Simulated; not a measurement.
# The vacancy V_Mg in MgS (F-43m) at charge −1

Aim: the structure, spin and electronic states of V_Mg in MgS (F-43m) with charge −1. The model is a cell of 54 host atoms with 1 Mg taken out.

Program: an electronic-structure code. Level of theory: plane-wave PAW DFT, r2SCAN; relaxation and single points of a defect supercell at fixed charge in a uniform background. Results are calculated unless marked as measured.

## (1) The starting structure

The cell holds 53 atoms: 26 Mg and 27 S. Cell: a = 12.014 Å, b = 12.014 Å, c = 12.014 Å, α = 60.0°, β = 60.0°, γ = 60.0°. It derives from MgS (space group F-43m). Nearest the centre at fractional (0.333, 0.667, 0.667): S34 at 2.45 Å, S30 at 2.45 Å, S18 at 2.45 Å, S35 at 2.45 Å, Mg29 at 4.00 Å, Mg33 at 4.00 Å, Mg13 at 4.00 Å, Mg25 at 4.00 Å. The cell carries charge −1.

As a file:

```xyz
53
Lattice="0.0000 8.4952 8.4952 8.4952 0.0000 8.4952 8.4952 8.4952 0.0000" Properties=species:S:1:pos:R:3 pbc="T T T"
Mg    0.0000    0.0000    0.0000
S     1.4159    1.4159    1.4159
Mg    2.8317    2.8317    0.0000
S     4.2476    4.2476    1.4159
Mg    5.6634    5.6634    0.0000
S     7.0793    7.0793    1.4159
Mg    2.8317    0.0000    2.8317
S     4.2476    1.4159    4.2476
Mg    5.6634    2.8317    2.8317
S     7.0793    4.2476    4.2476
Mg    8.4952    5.6634    2.8317
S     9.9110    7.0793    4.2476
Mg    5.6634    0.0000    5.6634
S     7.0793    1.4159    7.0793
Mg    8.4952    2.8317    5.6634
S     9.9110    4.2476    7.0793
Mg   11.3269    5.6634    5.6634
S    12.7427    7.0793    7.0793
Mg    0.0000    2.8317    2.8317
S     1.4159    4.2476    4.2476
Mg    2.8317    5.6634    2.8317
S     4.2476    7.0793    4.2476
Mg    5.6634    8.4952    2.8317
S     7.0793    9.9110    4.2476
Mg    2.8317    2.8317    5.6634
S     4.2476    4.2476    7.0793
Mg    5.6634    5.6634    5.6634
S     7.0793    7.0793    7.0793
Mg    8.4952    8.4952    5.6634
S     9.9110    9.9110    7.0793
Mg    5.6634    2.8317    8.4952
S     7.0793    4.2476    9.9110
Mg    8.4952    5.6634    8.4952
S     9.9110    7.0793    9.9110
S    12.7427    9.9110    9.9110
Mg    0.0000    5.6634    5.6634
S     1.4159    7.0793    7.0793
Mg    2.8317    8.4952    5.6634
S     4.2476    9.9110    7.0793
Mg    5.6634   11.3269    5.6634
S     7.0793   12.7427    7.0793
Mg    2.8317    5.6634    8.4952
S     4.2476    7.0793    9.9110
Mg    5.6634    8.4952    8.4952
S     7.0793    9.9110    9.9110
Mg    8.4952   11.3269    8.4952
S     9.9110   12.7427    9.9110
Mg    5.6634    5.6634   11.3269
S     7.0793    7.0793   12.7427
Mg    8.4952    8.4952   11.3269
S     9.9110    9.9110   12.7427
Mg   11.3269   11.3269   11.3269
S    12.7427   12.7427   12.7427
```

Known beforehand: the electronic dielectric constant, 4.14, and the static one, 6.73, computed on the host (DFPT, PBEsol, on the r2SCAN cell), and a cell off the functional's own equilibrium shifts the ionic part.

The cell's shortest repeat is 12.0 Å.

The run is spin-polarised, with the moment locked to 1 μB.

## (2) Relaxing the atoms, r2SCAN

Each atom starts 0.05 Å or so off its site in a random direction: a symmetric start keeps its symmetry, and would miss off-centre moves and Jahn–Teller distortions. Forces are taken at one point at (¼, ¼, ¼). The cell holds 1 electron more than the neutral one, with a uniform background that keeps it neutral on the whole. The electron count is odd, so at least one spin is unpaired; this run locks the moment at 1 μB.

A first try with fixed occupations did not converge (60 cycles in all, 2.9 min). This run has a Fermi–Dirac width of 0.01 eV.

The input, qm1_M1.relax_smeared/input.yaml:

```yaml
crystal:
  lattice:
    - [0.0, 2.83172021, 2.83172021]
    - [2.83172021, 0.0, 2.83172021]
    - [2.83172021, 2.83172021, 0.0]
  atoms:
    - { symbol: Mg, position: [0.0, 0.0, 0.0] }
    - { symbol: S, position: [0.25, 0.25, 0.25] }
  supercell: [3, 3, 3]
  defects: [{ vacancy: 34 }]
total_charge: -1
basis:
  ecutwfc: 500
  xc_grid: 2
hamiltonian:
  xc: r2scan
  pseudopotentials: { kind: paw, paw: { folder: soft_1 } }
kpoints:
  mp_grid: { grid: [1, 1, 1], shift: [0.25, 0.25, 0.25] }
magnetization:
  spin_polarized: true
  initial_magnetization: 1
  spin_locking: { lock_magnetization: hard }
scf:
  occupations: { method: fermi_dirac, width: 0.01 }
  max_iter: 60
output:
  forces: true
  charged_corrections: { epsilon: 4.14, static_epsilon: 6.73 }
relax:
  f_tol: 0.02
  max_steps: 80
  random_displacement: { amplitude: 0.05, seed: 4849 }
checkpoint:
  write: "../qm1_M1.relax_smeared.run"
  compress: false
  write_wavefunctions: true
  write_every: 100000
```

Command:

```sh
dft run input.yaml --threads 4 --pin off --max-ram 15073MiB --backend cpu --events-out ev --progress --plain --runs-dir out
```

Numbers of over 12 decimals in the logs are rounded to 6 here.

The program printed:

```text
[... repeated set-up lines and file paths are left out, and long positions are rounded to six places ...]
Warning: This run holds its total moment fixed (magnetization.spin_locking.lock_magnetization: hard) and mixes its density by anderson or broyden (scf.mixing.algorithm, typed or taken by auto). [...]
Engine: dft, aarch64-unknown-linux-gnu
Pseudopotentials: kind: paw
Pseudopotential: Mg, paw, valence charge 10, recommended cutoff 500 eV (meta_gga), soft_1/Mg.paw
Pseudopotential: S, paw, valence charge 6, recommended cutoff 500 eV (meta_gga), soft_1/S.paw
Functional definition: r2SCAN
  parameter k0 = 0.174
  parameter k1 = 0.065
  parameter a1 = 4.9479
  exchange = r2scan_x(k0 = k0, k1 = k1, a1 = a1)
  correlation = r2scan_c
Crystal: 53 atoms, lattice volume = 1226.153 Å³
Basis set: ecut = 500 eV, 30923 PW (Γ), exchange–correlation on 180×180×180 points (8 copies of the dense FFT grid, shifted against one another)
Bands: 265, of which v1, the nominal top of the filled ones, is band 212 counted from 1 (211 counted from 0)
Symmetry: 1 space group operations
k-points: 1
Non-local potential: Mg, projectors of the file, l = 0: 3, l = 1: 2, l = 2: 1
Non-local potential: S, projectors of the file, l = 0: 2, l = 1: 2, l = 2: 1
PAW form: soft (Blöchl's): semilocal exchange-correlation on the pseudo side does not see the compensation charge
PAW frozen core: Mg, regenerated for the run's functional (the file was generated under x = pbe(κ = 0.804, μ = 0.219515), c = pbe(β = 0.066725))
PAW frozen core: S, regenerated for the run's functional (the file was generated under x = pbe(κ = 0.804, μ = 0.219515), c = pbe(β = 0.066725))
PAW one-centre angular grid: Mg, 302 points (default); XC on 224 Gauss nodes
PAW one-centre angular grid: S, 302 points (default); XC on 160 Gauss nodes
Initial density: superposition of atomic densities (chi_scale 0.1, normalization cell, long waves kept (reshape's long-wave potential 0.17 eV rms))
Starting moments: Σ|m| = 1 μB on 53 of 53 sites
Initial wavefunctions: pseudopotential atomic-orbital guess
Functional: x = r2scan, c = r2scan; τ floored in thin density (d = 2e-4 eV/Å³)
SCF iter   1: F=—  HF=-74617.978461 eV  |F-HF|=—  |Δ(HF+E_count)|=         —  Δρ=2.01e-2 (↑1.80e-2 ↓2.01e-2)  dr2=1.66e1  dr2_τ=1.11e-1  dr2_m=1.17e-1  M=1.000 μB ∫|m|=1.051 μB  β_m=1.20  ethr=3.10e-3  ⟨swp⟩=7.0  Hψ=2198  notcnv=0  defer=42
preconditioner: auto → Resta (q_TF=auto, 2.285 Å⁻¹)  ε∞=3.2  [insulator: Δε(μ)=0.064 eV  Ē_g=10.555 eV  σ=0.010 eV  W_gap=0.92  n_scr=258 (ndim 8)  ℏωp=15.5 eV  f_vac=0.002  D(μ)=7.59/eV (n_scr^D=26)  ε∞_Penn≈3.2]
spin=Collinear: Resta preconditioning applied to the charge; magnetization (m = ρ↑ − ρ↓) channel mixes plain (no charge-response kernel on spin).
SCF iter   2: F=—  HF=-74618.717770 eV  |F-HF|=—  |Δ(HF+E_count)|=   7.39e-1  Δρ=1.35e-2 (↑1.35e-2 ↓1.32e-2)  dr2=8.73e0  dr2_τ=2.87e-2  dr2_m=2.85e-3  M=1.000 μB ∫|m|=1.145 μB  β_m=1.20  ethr=3.10e-3  ⟨swp⟩=2.0  Hψ=618  notcnv=0  defer=98  κ⁻¹=1.0e0(r=1)
SCF iter   3: F=—  HF=-74620.531972 eV  |F-HF|=—  |Δ(HF+E_count)|=    1.81e0  Δρ=9.76e-3 (↑4.04e-3 ↓9.76e-3)  dr2=3.73e0  dr2_τ=2.78e-2  dr2_m=2.43e-1  M=1.000 μB ∫|m|=1.338 μB  β_m=1.20  ethr=2.06e-3  ⟨swp⟩=4.0  Hψ=870  notcnv=0  defer=98  κ⁻¹=6.2e-2(r=2)
SCF iter   4: F=—  HF=-74620.713900 eV  |F-HF|=—  |Δ(HF+E_count)|=   1.82e-1  Δρ=7.68e-3 (↑3.67e-3 ↓7.68e-3)  dr2=2.96e0  dr2_τ=1.28e-2  dr2_m=1.03e-1  M=1.000 μB ∫|m|=1.256 μB  β_m=1.20  ethr=8.82e-4  ⟨swp⟩=1.5  Hψ=611  notcnv=0  defer=98  κ⁻¹=4.5e-3(r=3)
SCF iter   5: F=—  HF=-74620.577472 eV  |F-HF|=—  |Δ(HF+E_count)|=   1.36e-1  Δρ=5.92e-3 (↑2.17e-3 ↓5.92e-3)  dr2=1.26e0  dr2_τ=1.07e-2  dr2_m=1.04e-1  M=1.000 μB ∫|m|=1.191 μB  β_m=1.20  ethr=6.99e-4  ⟨swp⟩=3.0  Hψ=614  notcnv=0  defer=98  κ⁻¹=2.2e-3(r=4)
SCF iter   6: F=—  HF=-74620.650168 eV  |F-HF|=—  |Δ(HF+E_count)|=   7.27e-2  Δρ=4.77e-3 (↑1.76e-3 ↓4.77e-3)  dr2=1.07e0  dr2_τ=4.53e-3  dr2_m=4.86e-2  M=1.000 μB ∫|m|=1.161 μB  β_m=1.20  ethr=2.98e-4  ⟨swp⟩=2.0  Hψ=785  notcnv=0  defer=98  κ⁻¹=1.4e-3(r=5)
SCF iter   7: F=—  HF=-74620.669740 eV  |F-HF|=—  |Δ(HF+E_count)|=   1.96e-2  Δρ=5.38e-3 (↑1.80e-3 ↓5.38e-3)  dr2=1.26e0  dr2_τ=5.92e-3  dr2_m=6.60e-2  M=1.000 μB ∫|m|=1.173 μB  β_m=1.20  ethr=2.53e-4  ⟨swp⟩=1.5  Hψ=433  notcnv=0  defer=98  κ⁻¹=2.8e-4(r=6)
SCF iter   8: F=—  HF=-74620.811940 eV  |F-HF|=—  |Δ(HF+E_count)|=   1.42e-1  Δρ=7.38e-3 (↑1.03e-3 ↓7.38e-3)  dr2=2.10e0  dr2_τ=1.28e-2  dr2_m=1.52e-1  M=1.000 μB ∫|m|=1.215 μB  β_m=1.20  ethr=2.53e-4  ⟨swp⟩=3.0  Hψ=631  notcnv=0  defer=98  κ⁻¹=8.5e-5(r=7)
SCF iter   9: F=—  HF=-74620.728220 eV  |F-HF|=—  |Δ(HF+E_count)|=   8.37e-2  Δρ=5.89e-3 (↑8.59e-4 ↓5.89e-3)  dr2=1.40e0  dr2_τ=7.80e-3  dr2_m=9.38e-2  M=1.000 μB ∫|m|=1.183 μB  β_m=1.20  ethr=2.53e-4  ⟨swp⟩=1.5  Hψ=693  notcnv=0  defer=98  κ⁻¹=8.3e-5(r=8)
SCF iter  10: F=—  HF=-74620.651476 eV  |F-HF|=—  |Δ(HF+E_count)|=   7.67e-2  Δρ=4.18e-3 (↑5.32e-4 ↓4.18e-3)  dr2=7.49e-1  dr2_τ=3.53e-3  dr2_m=4.77e-2  M=1.000 μB ∫|m|=1.140 μB  β_m=1.20  ethr=2.53e-4  ⟨swp⟩=3.0  Hψ=614  notcnv=0  defer=98  κ⁻¹=9.9e-5(r=8)
SCF iter  11: F=—  HF=-74620.651704 eV  |F-HF|=—  |Δ(HF+E_count)|=   2.28e-4  Δρ=4.16e-3 (↑5.29e-4 ↓4.16e-3)  dr2=7.41e-1  dr2_τ=3.50e-3  dr2_m=4.72e-2  M=1.000 μB ∫|m|=1.140 μB  β_m=1.20  ethr=1.77e-4  ⟨swp⟩=1.0  Hψ=521  notcnv=0  defer=98  κ⁻¹=4.3e-6(r=8)
SCF iter  12: F=—  HF=-74620.650839 eV  |F-HF|=—  |Δ(HF+E_count)|=   8.65e-4  Δρ=4.11e-3 (↑3.48e-4 ↓4.11e-3)  dr2=7.20e-1  dr2_τ=3.70e-3  dr2_m=4.70e-2  M=1.000 μB ∫|m|=1.129 μB  β_m=1.20  ethr=1.75e-4  ⟨swp⟩=1.0  Hψ=432  notcnv=0  defer=98  κ⁻¹=8.8e-7(r=8)
SCF iter  13: F=—  HF=-74620.642998 eV  |F-HF|=—  |Δ(HF+E_count)|=   7.84e-3  Δρ=2.03e-3 (↑2.83e-4 ↓2.03e-3)  dr2=1.53e-1  dr2_τ=8.93e-4  dr2_m=1.18e-2  M=1.000 μB ∫|m|=1.119 μB  β_m=1.20  ethr=1.70e-4  ⟨swp⟩=1.5  Hψ=435  notcnv=0  defer=98  κ⁻¹=7.7e-7(r=8)
SCF iter  14: F=—  HF=-74620.642439 eV  |F-HF|=—  |Δ(HF+E_count)|=   5.59e-4  Δρ=1.51e-3 (↑2.24e-4 ↓1.51e-3)  dr2=9.12e-2  dr2_τ=4.94e-4  dr2_m=6.27e-3  M=1.000 μB ∫|m|=1.112 μB  β_m=1.20  ethr=3.62e-5  ⟨swp⟩=1.5  Hψ=523  notcnv=0  defer=98  κ⁻¹=6.7e-7(r=8)
SCF iter  15: F=—  HF=-74620.645617 eV  |F-HF|=—  |Δ(HF+E_count)|=   3.18e-3  Δρ=2.41e-3 (↑1.74e-4 ↓2.41e-3)  dr2=2.38e-1  dr2_τ=1.26e-3  dr2_m=1.67e-2  M=1.000 μB ∫|m|=1.120 μB  β_m=1.20  ethr=2.16e-5  ⟨swp⟩=2.0  Hψ=610  notcnv=0  defer=98  κ⁻¹=6.8e-7(r=8)
[...]
SCF iter  17: F=—  HF=-74621.265208 eV  |F-HF|=—  |Δ(HF+E_count)|=   4.35e-8  Δρ=5.13e-6 (↑7.70e-7 ↓5.13e-6)  dr2=1.07e-6  dr2_τ=5.79e-9  dr2_m=7.20e-8  M=1.000 μB ∫|m|=1.116 μB  β_m=1.20  ethr=2.24e-11  ⟨swp⟩=3.0  Hψ=1170  notcnv=0  κ⁻¹=8.0e-8(r=8)
SCF iter  18: F=—  HF=-74621.265208 eV  |F-HF|=—  |Δ(HF+E_count)|=   9.20e-9  Δρ=3.51e-6 (↑2.67e-7 ↓3.51e-6)  dr2=5.06e-7  dr2_τ=2.78e-9  dr2_m=3.51e-8  M=1.000 μB ∫|m|=1.116 μB  β_m=1.20  ethr=2.24e-11  ⟨swp⟩=2.0  Hψ=602  notcnv=0  defer=98  κ⁻¹=2.1e-7(r=8)
SCF iter  19: F=—  HF=-74621.265208 eV  |F-HF|=—  |Δ(HF+E_count)|=   5.98e-9  Δρ=5.74e-7 (↑1.36e-7 ↓5.74e-7)  dr2=1.26e-8  dr2_τ=6.98e-11  dr2_m=9.21e-10  M=1.000 μB ∫|m|=1.116 μB  β_m=1.20  ethr=2.24e-11  ⟨swp⟩=2.0  Hψ=1138  notcnv=0  κ⁻¹=1.0e-6(r=8)
SCF iter  20: F=—  HF=-74621.265208 eV  |F-HF|=—  |Δ(HF+E_count)|=  4.51e-10  Δρ=4.72e-7 (↑9.07e-8 ↓4.72e-7)  dr2=8.86e-9  dr2_τ=5.05e-11  dr2_m=6.04e-10  M=1.000 μB ∫|m|=1.116 μB  β_m=1.20  ethr=2.99e-12  ⟨swp⟩=3.0  Hψ=924  notcnv=0  κ⁻¹=1.5e-6(r=8)
SCF iter  21: F=-74621.265208 eV  HF=-74621.265208 eV  |F-HF|=1.85e-9  |Δ(HF+E_count)|=  4.37e-11  Δρ=2.63e-7 (↑6.46e-8 ↓2.63e-7)  dr2=2.82e-9  dr2_τ=1.58e-11  dr2_m=1.95e-10  M=1.000 μB ∫|m|=1.116 μB  ethr=2.09e-12  ⟨swp⟩=2.0  Hψ=923  notcnv=0
SCF 6 converged in 21 iterations: F = -74621.265208 eV  dr2 = 2.82e-9
relax step   6: F+E_penalty+E_count = -74621.26520800 eV  Δ(F+E_penalty+E_count) = -5.410e-4 eV  max|allowed force component| = 9.286e-3 eV/Å  Δτ_max = 0.0156 Å  (21 SCF iters, accepted)
NSCF: frozen V_eff on 1 k-points
the search or the solves at the SCF's close seem to have found levels that the self-consistency loop had missed (the run counts 4). By its estimate they hold under 1e-12 electrons; where the run keeps them, the occupations were computed again with them
iter 1 solved again at ethr=1.00e-12 eV; its pass at ethr=3.10e-3 eV (dr2=3.39e-9 eV) is discarded
SCF iter   1: F=—  HF=-74621.265208 eV  |F-HF|=—  |Δ(HF+E_count)|=         —  Δρ=2.63e-7 (↑6.39e-8 ↓2.63e-7)  dr2=2.83e-9  dr2_τ=1.59e-11  dr2_m=1.95e-10  M=1.000 μB ∫|m|=1.116 μB  β_m=1.20  ethr=1.00e-12  ⟨swp⟩=2.0  Hψ=1653  notcnv=0
SCF iter   2: F=—  HF=-74621.265208 eV  |F-HF|=—  |Δ(HF+E_count)|=   1.99e-9  Δρ=1.67e-6 (↑1.09e-7 ↓1.67e-6)  dr2=1.33e-7  dr2_τ=5.36e-10  dr2_m=6.97e-9  M=1.000 μB ∫|m|=1.116 μB  β_m=1.20  ethr=1.00e-12  ⟨swp⟩=3.0  Hψ=792  notcnv=0  κ⁻¹=1.0e0(r=1)
SCF iter   3: F=-74621.265208 eV  HF=-74621.265208 eV  |F-HF|=4.37e-9  |Δ(HF+E_count)|=   1.89e-9  Δρ=3.83e-7 (↑5.13e-8 ↓3.83e-7)  dr2=6.13e-9  dr2_τ=3.26e-11  dr2_m=4.05e-10  M=1.000 μB ∫|m|=1.116 μB  ethr=1.00e-12  ⟨swp⟩=1.0  Hψ=1138  notcnv=0
SCF 7 converged in 3 iterations: F = -74621.265208 eV  dr2 = 6.13e-9
NSCF: frozen V_eff on 1 k-points
the band table was solved once a step of the walk had ended and its energy, with any forces and stress, was formed, with the checks that follow a solve (1792 applications of the Hamiltonian). They found nothing against the state; [...]
SCF converged after 3 iterations
Stability not checked: this state was not tested for a lower state beside it, because the mixer in use, unlike msr1, does not test its closes by its own steps (another_mixer; see scf.mixing.algorithm and scf.lower_state_search)
Magnetization: 1.0000 μB (212.0000 up, 211.0000 down)
Absolute magnetization: 1.1142 μB (∫|ρ↑−ρ↓|, with the PAW one-centre terms)
Spin contamination: 0.0034 ħ² per cell (⟨S²⟩ above its minimum at these occupations)
Per-site moments (μB) at R_I (Å): [(-1.080240959770145e-6, 1.009168), (-4.646525267497008e-5, 1.013235), (1.19708192926236e-5, 1.009632), [... 50 left out ...]
Free energy (F): -74621.265208 eV
Harris-Foulkes:  -74621.265208 eV  (|F-HF|=4.37e-9)
Internal energy: -74621.251154 eV  (E = F + TS)
E sigma→0 (E₀):  -74621.258181 eV
Entropy (-TS):   -0.014054 eV (-0.265 meV/atom)
Fermi energy:    3.432582 (↑ 5.197026, ↓ 3.432582) eV
--- Per-component energies (eV) ---
  E_band       = -10172.427795
  E_kinetic    = 4710.285801
  E_local      = -52498.258603  (includes V_loc(G=0)·N_el)
  E_nonlocal   = 5996.443025
  E_hartree    = 18319.918044
  E_xc         = -2952.763710
  E_vxc        = -3388.918550  (∫ρ·V_xc dr)
  E_paw        = -24587.348111  (= ΣΔE_a)
  E_vpaw       = -1808.602213  (= ΣTr[D̂ρ^β])
  E_aug_tail   = -0.000520  (compensation charges beyond the density's cutoff)
  E_vtau       = 176.787173  (kinetic-family band-sum trace: ∫τ·v_τ [+ j·A + Jᵃ·Aᵃ] dr)
  E_ewald      = -23605.881969
  E_core_change = -3.645111  (= ΣΔE_core)
  E_smearing   = -0.014054  (= −TS)
  E_closure    = 0.000000  (closes the sum)
  E_deformation_potential = -10.246904  (in the stress; not in F)
  Σ components = -74621.265208   (vs F -74621.265208, Δ=0.00e0)
--- Forces (eV/Å), atoms counted from 1 ---
  atom   1  Mg     0.00055220     0.00097924     0.00197848
  atom   2  S      0.00038744     0.00037471     0.00105255
  [... 10 atoms left out ...]
  atom  13  Mg    -0.00211421     0.00443776     0.00199774
  [... 4 atoms left out ...]
  atom  18  S      0.00648135    -0.00904824    -0.00275276
  [... 4 atoms left out ...]
  atom  23  Mg     0.00187505    -0.00331294     0.00103275
  [... 1 atom left out ...]
  atom  25  Mg    -0.00640753    -0.00195089     0.00504104
  [... 4 atoms left out ...]
  atom  30  S      0.00239572     0.00715061     0.00028846
  atom  31  Mg     0.00053192     0.00094943     0.00223567
  [... 2 atoms left out ...]
  atom  34  S     -0.00411985    -0.00894595     0.00649779
  atom  35  S     -0.00283073     0.00555662    -0.00143763
  [... 10 atoms left out ...]
  atom  46  Mg     0.00389586    -0.00057625    -0.00660278
  [... 5 atoms left out ...]
  atom  52  Mg     0.00247158     0.00159490     0.00025140
  [... 1 atom left out ...]
  max |Σ_I F_I| component: 1.25e-2 eV/Å
--- Charged-cell corrections in eV (Makov–Payne, q = -1.000 e, ε = 6.730) ---
  F (periodic)     = -74621.265208  (uncorrected; the corrections below are reported, never added to it)
  E_corr1          = +0.288690  (monopole, q²α_M/2εL)
  F Makov-Payne    = -74620.976518  (F + E_corr1; no measured alignment; for a localised charge, not one spread in a band: unchecked)
  no potential alignment in this run, which stands beside a crystal: run the host's input off dft write-host-input, and read the two finished runs by dft place-levels (neither reads a slab, a wire or a sheet, whose cell leaves a vacuum)
--- Band table (eV) ---
  k-point 0 ↑: bands = ["-74.0660", "-74.0660", "-74.0633", "-74.0520", [... 257 left out ...] "10.7972", "10.9445", "10.9527", "10.9533"]
  k-point 0 ↓: bands = ["-74.0660", "-74.0660", "-74.0633", "-74.0522", [... 257 left out ...] "10.8130", "10.9609", "10.9612", "10.9625"]
--- Relaxed structure (6 steps of the walk, 6 accepted, 0 SCFs on fresh bases) ---
  F+E_penalty+E_count = -74621.26520800 eV   max|allowed force component| = 9.286e-3 eV/Å
  atoms:
    - { symbol: Mg, position: [0.000868, -0.000478, -0.000693] }
    - { symbol: S, position: [0.083599, 0.083520, 0.083622] }
    [... 10 atoms left out ...]
    - { symbol: Mg, position: [0.002479, 0.667435, -0.002263] }
    [... 4 atoms left out ...]
    - { symbol: S, position: [0.075847, 0.751675, 0.752831] }
    [... 4 atoms left out ...]
    - { symbol: Mg, position: [0.336073, -0.008577, 0.669358] }
    [... 1 atom left out ...]
    - { symbol: Mg, position: [0.333200, 0.335592, -0.001643] }
    [... 4 atoms left out ...]
    - { symbol: S, position: [0.419924, 0.403934, 0.753050] }
    - { symbol: Mg, position: [0.335958, 0.670105, -0.009409] }
    [... 2 atoms left out ...]
    - { symbol: S, position: [0.419595, 0.751683, 0.408823] }
    - { symbol: S, position: [0.414883, 0.749520, 0.748227] }
    [... 10 atoms left out ...]
    - { symbol: Mg, position: [0.665192, 0.335598, 0.666327] }
    [... 5 atoms left out ...]
    - { symbol: Mg, position: [0.657278, 0.670138, 0.669208] }
    [... 1 atom left out ...]
```

Elapsed: 9.7 min, on 4 threads of Arm Neoverse V2, shared host; peak memory 4.9 GiB; 38 min of CPU time.

Step by step:

```csv
step,energy less that of the first step (eV),largest force component (eV/Å)
1,0.0000,0.7219
2,-0.5431,0.2769
3,-0.6158,0.0713
4,-0.6208,0.0356
5,-0.6224,0.0141
6,-0.6229,0.0093
```

The atoms that moved most (Å, from the sites as typed, ahead of the random displacement, the mean shift of all atoms taken out):

```csv
atom,dx,dy,dz,length
S30,-0.080,0.054,-0.080,0.125
Mg52,0.053,-0.058,-0.049,0.093
Mg31,-0.049,-0.057,0.052,0.092
Mg23,-0.048,0.047,-0.049,0.083
S34,-0.050,-0.041,0.040,0.076
S18,0.040,-0.039,-0.048,0.074
Mg5,-0.019,0.038,0.004,0.042
Mg21,0.004,0.037,-0.019,0.042
```

The largest force component ends at 0.0093 eV/Å, within the tolerance of 0.02 eV/Å. The energy fell by 0.62 eV, counted from the randomly displaced start.

Neighbours of the ideal centre at the end:

```csv
atom,distance (Å)
S35,2.413
S18,2.526
S34,2.529
S30,2.577
Mg52,3.928
Mg31,3.928
Mg23,3.935
Mg5,3.964
Mg21,3.965
Mg13,3.976
Mg50,3.978
Mg25,3.981
Mg46,3.982
Mg17,3.988
Mg33,3.991
Mg29,4.018
```

(Part 1 of 2 ends here.)

[Logs are printed without paths, hosts, clocks, repeated set-up lines and the standing remarks that a program may print on its own settings, such as how far it seeks lower states.]

[Hosts, paths, dates, database ids (printed as entryN), source tags and the programs' standing remarks are cut or masked in the printed files.]

[A defect's name tells the site on which it was built; relaxed atoms can leave that site.]

[For some hosts the program warned that the k-mesh of the response run may be too coarse for force constants and the static dielectric constant; such warnings are not shown here.]
